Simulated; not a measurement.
# Formation energy and levels of the substitutional impurity Bi_Na in Na3BrO (Pm-3m)

Charge states of Bi_Na in Na3BrO (Pm-3m), set against the band edges. Model: a cell of 60 host atoms with 1 Na taken out and 1 Bi put in.

Program: an electronic-structure code. Level of theory: place-levels on PBEsol runs: charge-transition levels and formation energies with image-charge correction and potential alignment at the atomic sites. Results are calculated unless marked as measured.

### 1. The structure

The cell holds 60 atoms: 35 Na, 12 Br, 12 O and 1 Bi. Its edges and angles: a = 10.156 Å, b = 12.847 Å, c = 9.084 Å, α = 90.0°, β = 90.0°, γ = 108.4°. It derives from Na3BrO (space group Pm-3m). Nearest the centre at fractional (0.667, 0.417, 0.500): Bi24 at 0.00 Å, O15 at 2.27 Å, O30 at 2.27 Å, Na3 at 3.21 Å, Na18 at 3.21 Å, Br55 at 3.21 Å, Na5 at 3.21 Å, Na20 at 3.21 Å.

The host's dielectric constants go in as inputs: 3.26 for the electrons alone, 9.40 with the ions, from a response run on this crystal (DFPT, PBEsol) at that run's own cell.

The cell's shortest repeat is 9.1 Å.

### 2. What was run first

A transition level is the Fermi level at which two charge states cost the same, so each charge needs its own total energy, at its own relaxed structure.

Each atom starts 0.05 Å or so off its site in a random direction: a symmetric start keeps its symmetry, and would miss off-centre moves and Jahn–Teller distortions. Forces are taken at one point at (¼, ¼, ¼). The cell holds 1 electron fewer than the neutral one, with a uniform background that keeps it neutral on the whole. The electron count is odd, so at least one spin is unpaired; this run locks the moment at 1 μB.

The sampling was tested on the host first: at the k-points planned (1x1x1 shifted 0.25 0.25 0.25) its energy lies 0.000 eV an atom from the dense-mesh value, under the bound of 0.02 eV set for this test; that bounds the host's error, not the defect's.

One state's input; the others differ in charge, spin, start and seed, and in occupations where the table says so.

Contents of qp1_M1.relax/input.yaml:

```yaml
crystal:
  lattice:
    - [9.08406599, 4.54203299, 0.0]
    - [-9.08406599, 9.08406599, 0.0]
    - [0.0, 0.0, 9.08406599]
  atoms:
    - { symbol: Na, position: [0.16666667, 0.16666667, 0.25] }
    - { symbol: Na, position: [0.5, 0.0, 0.25] }
    - { symbol: Na, position: [0.83333333, 0.33333333, 0.25] }
[... 1 atom line left out ...]
    - { symbol: Na, position: [0.5, 0.25, 0.25] }
[... 3 atom lines left out ...]
    - { symbol: Na, position: [0.66666667, 0.41666667, 0.0] }
[... 5 atom lines left out ...]
    - { symbol: O, position: [0.66666667, 0.41666667, 0.25] }
[... 2 atom lines left out ...]
    - { symbol: Na, position: [0.83333333, 0.33333333, 0.75] }
[... 1 atom line left out ...]
    - { symbol: Na, position: [0.5, 0.25, 0.75] }
[... 1 atom line left out ...]
    - { symbol: Na, position: [0.0, 0.25, 0.5] }
    - { symbol: Na, position: [0.33333333, 0.08333333, 0.5] }
    - { symbol: Bi, position: [0.66666667, 0.41666667, 0.5] }
[... 1 atom line left out ...]
    - { symbol: Br, position: [0.33333333, 0.33333333, 0.5] }
    - { symbol: Br, position: [0.66666667, 0.16666667, 0.5] }
[... 2 atom lines left out ...]
    - { symbol: O, position: [0.66666667, 0.41666667, 0.75] }
[... 1 atom line left out ...]
    - { symbol: Na, position: [0.5, 0.5, 0.25] }
[... 3 atom lines left out ...]
    - { symbol: Na, position: [0.83333333, 0.58333333, 0.25] }
[... 10 atom lines left out ...]
    - { symbol: Na, position: [0.5, 0.5, 0.75] }
[... 3 atom lines left out ...]
    - { symbol: Na, position: [0.83333333, 0.58333333, 0.75] }
    - { symbol: Na, position: [0.0, 0.75, 0.5] }
    - { symbol: Na, position: [0.33333333, 0.58333333, 0.5] }
[... 1 atom line left out ...]
    - { symbol: Br, position: [0.0, 0.5, 0.5] }
[... 1 atom line left out ...]
    - { symbol: Br, position: [0.66666667, 0.66666667, 0.5] }
[... 2 atom lines left out ...]
    - { symbol: O, position: [0.66666667, 0.91666667, 0.75] }
  host:
    repeats: [1, 2, 2]
    atoms:
      - { symbol: Na, position: [0.16666667, 0.33333333, 0.5] }
      - { symbol: Na, position: [0.5, 0.0, 0.5] }
      # ... 13 more atoms of the perfect host
total_charge: 1
basis:
  ecutwfc: 420
  xc_grid: 2
hamiltonian:
  xc: pbesol
kpoints:
  mp_grid: { grid: [1, 1, 1], shift: [0.25, 0.25, 0.25] }
magnetization:
  spin_polarized: true
  initial_magnetization: 1
  spin_locking: { lock_magnetization: hard }
scf:
  occupations: { method: fixed }
  max_iter: 100
output:
  forces: true
  charged_corrections:
    epsilon: 3.26
    static_epsilon: 9.4
    defect_position: [0.666667, 0.416667, 0.5]
relax:
  f_tol: 0.02
  max_steps: 80
  random_displacement: { amplitude: 0.05, seed: 6035 }
checkpoint:
  write: "../qp1_M1.relax.run"
  compress: false
  write_wavefunctions: true
  write_every: 100000
```

Run with:

```sh
$ dft run input.yaml --threads 4 --pin off --max-ram 7536MiB --backend cpu --events-out ev --progress --plain --runs-dir out
```

Defect states can disperse in a cell of this size, so the energy is taken again at a 2×2×2 shifted mesh, on the relaxed structure.

The run of this state that the levels use, under PBEsol:

Contents of qp1_M1.point/input.yaml:

```yaml
crystal:
  checkpoint: "../qp1_M1.relax.run"
  host: checkpoint
total_charge: 1
basis:
  ecutwfc: 420
  xc_grid: 2
hamiltonian:
  xc: pbesol
kpoints:
  mp_grid: { grid: [2, 2, 2], shift: [0.5, 0.5, 0.5] }
magnetization:
  spin_polarized: true
  initial_magnetization: 1
  spin_locking: { lock_magnetization: hard }
scf:
  occupations: { method: fermi_dirac, width: 0.01 }
  max_iter: 100
output:
  forces: true
  eigenvalues: true
  charged_corrections:
    epsilon: 3.26
    static_epsilon: 9.4
    defect_position: [0.666667, 0.416667, 0.5]
  eigenstates: { localisation: true }
  populations: true
  efg: {}
checkpoint:
  read: "../qp1_M1.relax.run"
  write: "../qp1_M1.point.run"
  compress: false
  write_wavefunctions: false
  write_every: 100000
```

Relaxations under PBEsol at one point at (¼, ¼, ¼); times on 4 threads of Arm Neoverse V1, shared host:

| charge | moment (μB) | occupations | outcome | steps | largest displacement against the far atoms (Å) | time |
| --- | --- | --- | --- | --- | --- | --- |
| 0 | 0 | fixed | converged | 21 | 0.66 | 6.7 min |
| +1 | 1 | fixed | converged | 6 | 0.26 | 4.1 min |
| +2 | 0 | fixed | converged | 7 | 0.18 | 1.8 min |
| 0 | 2 | fixed | converged | 5 | 0.30 | 2.8 min |

Single points under PBEsol at a 2×2×2 shifted mesh; times on 4 threads of Arm Neoverse V1, shared host:

| charge | moment (μB) | occupations | outcome | time |
| --- | --- | --- | --- | --- |
| 0 | 0 | fermi-dirac | converged | 1.9 min |
| +1 | 1 | fermi-dirac | converged | 3.5 min |
| +2 | 0 | fermi-dirac | converged | 1.8 min |
| 0 | 2 | fermi-dirac | converged | 4.2 min |

Distances (Å) from Bi24 to the nearest atoms after relaxation with PBEsol:

| charge | moment (μB) | 1. | 2. | 3. | 4. | 5. | 6. |
| --- | --- | --- | --- | --- | --- | --- | --- |
| 0 | 0 | O 2.34 | O 2.34 | Br 2.99 | Na 3.10 | Na 3.10 | Na 3.11 |
| 0 | 2 | O 2.33 | O 2.33 | Na 3.25 | Na 3.26 | Na 3.26 | Na 3.26 |
| +1 | 1 | O 2.27 | O 2.28 | Br 3.07 | Br 3.08 | Na 3.32 | Na 3.32 |
| +2 | 0 | O 2.23 | O 2.23 | Br 3.03 | Br 3.03 | Br 3.03 | Br 3.03 |

### 3. Levels against the band edges, PBEsol

A charged cell interacts with its images and the background, and its potential has another zero than the host's. place-levels removes the first by a point-charge model, screened by the static dielectric constant since the ions have relaxed around the charge, and the second by comparing potentials at atoms far from the defect.

The host is a run of the defect-free crystal in the same cutoffs, grids and k-points, so that basis and sampling errors cancel in part in the differences. Its band edges come from a run of the primitive cell that searches the zone for them. The host is run in a cell of 15 atoms on a matching mesh. Chemical potentials are energies per atom of Na (bcc) and Bi (A7 rhombohedral), run with the same functional and cutoff.

Contents of levels.point.yaml:

```yaml
host:
  run: host.point.run
  levels_from: { run: edges.point.run }
states: [q0.point.run, qp1_M1.point.run, qp2.point.run, q0_M2.point.run]
geometry_from:
  q0.point.run: q0.relax.run
  qp1_M1.point.run: qp1_M1.relax.run
  qp2.point.run: qp2.relax.run
  q0_M2.point.run: q0_M2.relax.run
chemical_potentials:
  Na:
    energy: -1475.868162
    dataset: "<sha256 of the dataset>"
  Bi:
    energy: -12242.003205
    dataset: "<sha256 of the dataset>"
epsilon: 3.26
static_epsilon: 9.4
vertical:
  - { from: qp1_M1.point.run, to: qp1_M1.point_neutral.run }
  - { from: qp2.point.run, to: qp2.point_neutral.run }
```

Run with:

```sh
$ dft place-levels levels.point.yaml -- --threads 4 --pin off --max-ram 7536MiB
```

Numbers of over 12 decimals in the logs are rounded to 6 here.

Output:

```text
[... repeated set-up lines and file paths are left out, and long positions are rounded to six places ...]
(+2/+1) 0.742 eV above the valence edge, 1.196 eV under the conduction edge
(+1/0) 1.114 eV above the valence edge, 0.824 eV under the conduction edge
formation energy of charge +2: +0.998 eV with the Fermi level at the valence edge
formation energy of charge +1: +1.740 eV with the Fermi level at the valence edge
formation energy of charge 0: +2.854 eV with the Fermi level at the valence edge
vertical +1 to 0: no energy, since no alignment is typed
  the change from vertical[0].from (qp1_M1.point.run) to vertical[0].to (qp1_M1.point_neutral.run): by its spins about the atoms it stands at 0.667 0.416 0.500, with an rms radius of about 2.5 Å (1.7 1.0 1.5 Å across the planes of the cell's vectors); [...]
vertical +2 to 0: no energy, since no alignment is typed
  the change from vertical[1].from (qp2.point.run) to vertical[1].to (qp2.point_neutral.run): by its potential at epsilon 3.26 it stands at 0.667 0.416 0.500, with an rms radius of about 3.9 Å (2.1 2.9 1.6 Å across the planes of the cell's vectors); [...]
  edges by pbesol of host.levels_from (edges.point.run), its mesh sampled to repeats of 27.25 Å (the valence edge +0.043 eV and the conduction edge -0.624 eV from those of the host's own run), gap 1.938 eV; the host is sampled to repeats of 27.25 Å
  the defect's cells are sampled to repeats of 27.25 Å, like sampling
  charge +2: -103523.7767 eV with its correction of +1.373 eV, at epsilon 9.4, aligned at sites: +0.2773 eV, mean over 45 atomic sites at or beyond 4.54 Å from the defect at [0.6667, 0.4167, 0.5000], with -0.041865 for the charge's moments and without [...]
  charge +1: -103519.5072 eV with its correction of +0.499 eV, at epsilon 9.4, aligned at sites: +0.2946 eV, mean over 45 atomic sites at or beyond 4.54 Å from the defect at [0.6667, 0.4167, 0.5000], with -0.024713 for the charge's moments and without [...]
  charge 0: +0.000 eV for its dipole among its images, +0.000 omitted
  charge 0: states[0] (q0.point.run) stands 0.205 eV higher, with a moment of 0.00 μB against 2.00
  of states[2] (qp2.point.run): it parts from the run at its places by a charge that spreads by about 2.9 Å along one vector (2.1 Å or more is wide), by its potential at epsilon 3.26, taken for that of held ions (one typed too small widens it), where the cell [...]
  of states[1] (qp1_M1.point.run): it parts from the run at its places by a charge that spreads by about 1.7 Å along one vector (1.7 Å or more is wide), by the spins about the atoms, where the cell does not tell a trapped carrier from a band state. [...]
  of states[3] (q0_M2.point.run): its alignment with the host at atomic sites is doubtful: the mean over the far sites moves by -0.0630 eV from their farther parts to their nearer, more than 0.05 eV. [...]
  of states[0] (q0.point.run): its alignment with the host at atomic sites is doubtful: the mean over the far sites moves by -0.1043 eV from their farther parts to their nearer, more than 0.05 eV. [...]
  of vertical[0].from (qp1_M1.point.run): its displacements don't fall off away from the defect: farther atoms stand 0.054 Å off the host's places. [...]
  of vertical[0].to (qp1_M1.point_neutral.run): its displacements don't fall off away from the defect: farther atoms stand 0.054 Å off the host's places. [...]
  of vertical[1].from (qp2.point.run): its displacements don't fall off away from the defect: farther atoms stand 0.092 Å off the host's places. [...]
  of vertical[1].to (qp2.point_neutral.run): its displacements don't fall off away from the defect: farther atoms stand 0.092 Å off the host's places. [...]
```

Wall time 0.4 s (4 threads of Arm Neoverse V1, shared host).

Under PBEsol the gap is 1.94 eV, (+2/+1) 0.74, (+1/0) 1.11 eV.

Levels between the charges placed, in eV above the valence top:

|  | gap (eV) | (+2/+1) | (+1/0) |
| --- | --- | --- | --- |
| PBEsol | 1.94 | 0.74 | 1.11 |

Corrections by state:

| charge | moment (μB) | image terms and alignment (eV) | band filling (eV) | ε used | over the lowest of its charge, as the program ranks them, band filling apart (eV) |
| --- | --- | --- | --- | --- | --- |
| +2 | 0.0 | 1.373 | - | 9.40 | 0.000 |
| +1 | 1.0 | 0.499 | - | 9.40 | 0.000 |
| 0 | 2.0 | 0.000 | - | - | 0.000 |
| 0 | 0.0 | 0.000 | - | - | 0.205 |

The charged structures listed were also run neutral, and place-levels reads from each pair, by the potential or the spins, how wide the charge is by which they differ; that can be the carrier of either run.

| charge | rms radius (Å) | spread where it is widest against the cell (Å) | wide from (Å) | reading |
| --- | --- | --- | --- | --- |
| +2 | 3.9 | 2.91 | 2.11 | wide |
| +1 | 2.5 | 1.69 | 1.67 | wide |

The neutral runs of these pairs need not share the spin of the lowest neutral state, and very wide values only mean spread over the cell.

From the program's caveats on the states, each cut to its opening words:

- charge +2: it parts from the run at its places by a charge that spreads by about 2.9 Å along one vector (2.1 Å or more is wide), by its potential at epsilon 3.26, taken [...]
- charge +2: the far atoms show a dipole or second moment of the defect's charge, for which the correction takes or leaves out 0.084 eV: further moments aren't read, and [...]
- charge +2: its displacements don't fall off away from the defect: farther atoms stand 0.092 Å off the host's places
- charge +1 (1 μB): it parts from the run at its places by a charge that spreads by about 1.7 Å along one vector (1.7 Å or more is wide), by the spins about the atoms, where the [...]
- charge +1 (1 μB): its displacements don't fall off away from the defect: farther atoms stand 0.054 Å off the host's places
- charge 0 (2 μB): its alignment with the host at atomic sites is doubtful: the mean over the far sites moves by -0.0630 eV from their farther parts to their nearer, more than [...]
- charge 0 (2 μB): its displacements don't fall off away from the defect: farther atoms stand 0.036 Å off the host's places
- charge 0: its alignment with the host at atomic sites is doubtful: the mean over the far sites moves by -0.1043 eV from their farther parts to their nearer, more than [...]
- charge 0: its displacements don't fall off away from the defect: farther atoms stand 0.077 Å off the host's places

Chemical potentials of the elements' reference phases, run alike. Formation energies (elemental references), with the Fermi level at the valence top and at the conduction bottom (gap 1.94 eV):

| charge | at valence top (eV) | at conduction bottom (eV) | correction included (eV) |
| --- | --- | --- | --- |
| +2 | 1.00 | 4.87 | 1.37 |
| +1 | 1.74 | 3.68 | 0.50 |
| 0 | 2.85 | 2.85 | 0.00 |

| Fermi level (eV) | lowest formation energy (eV) |
| --- | --- |
| 0.00 | 1.00 |
| 0.18 | 1.35 |
| 0.35 | 1.70 |
| 0.53 | 2.05 |
| 0.70 | 2.41 |
| 0.88 | 2.62 |
| 1.06 | 2.80 |
| 1.23 | 2.85 |
| 1.41 | 2.85 |
| 1.59 | 2.85 |
| 1.76 | 2.85 |
| 1.94 | 2.85 |

(Part 1 of 2 ends here.)

[Logs are printed without paths, hosts, clocks, repeated set-up lines and the standing remarks that a program may print on its own settings, such as how far it seeks lower states.]

[Hosts, paths, dates, database ids (printed as entryN), source tags and the programs' standing remarks are cut or masked in the printed files.]

[Where a table of states has a column of steps, it counts the stored structures, which are thinned; the runs took as many ionic steps or more.]

[A defect's name tells the site on which it was built; relaxed atoms can leave that site.]

[For some hosts the program warned that the k-mesh of the response run may be too coarse for force constants and the static dielectric constant; such warnings are not shown here.]
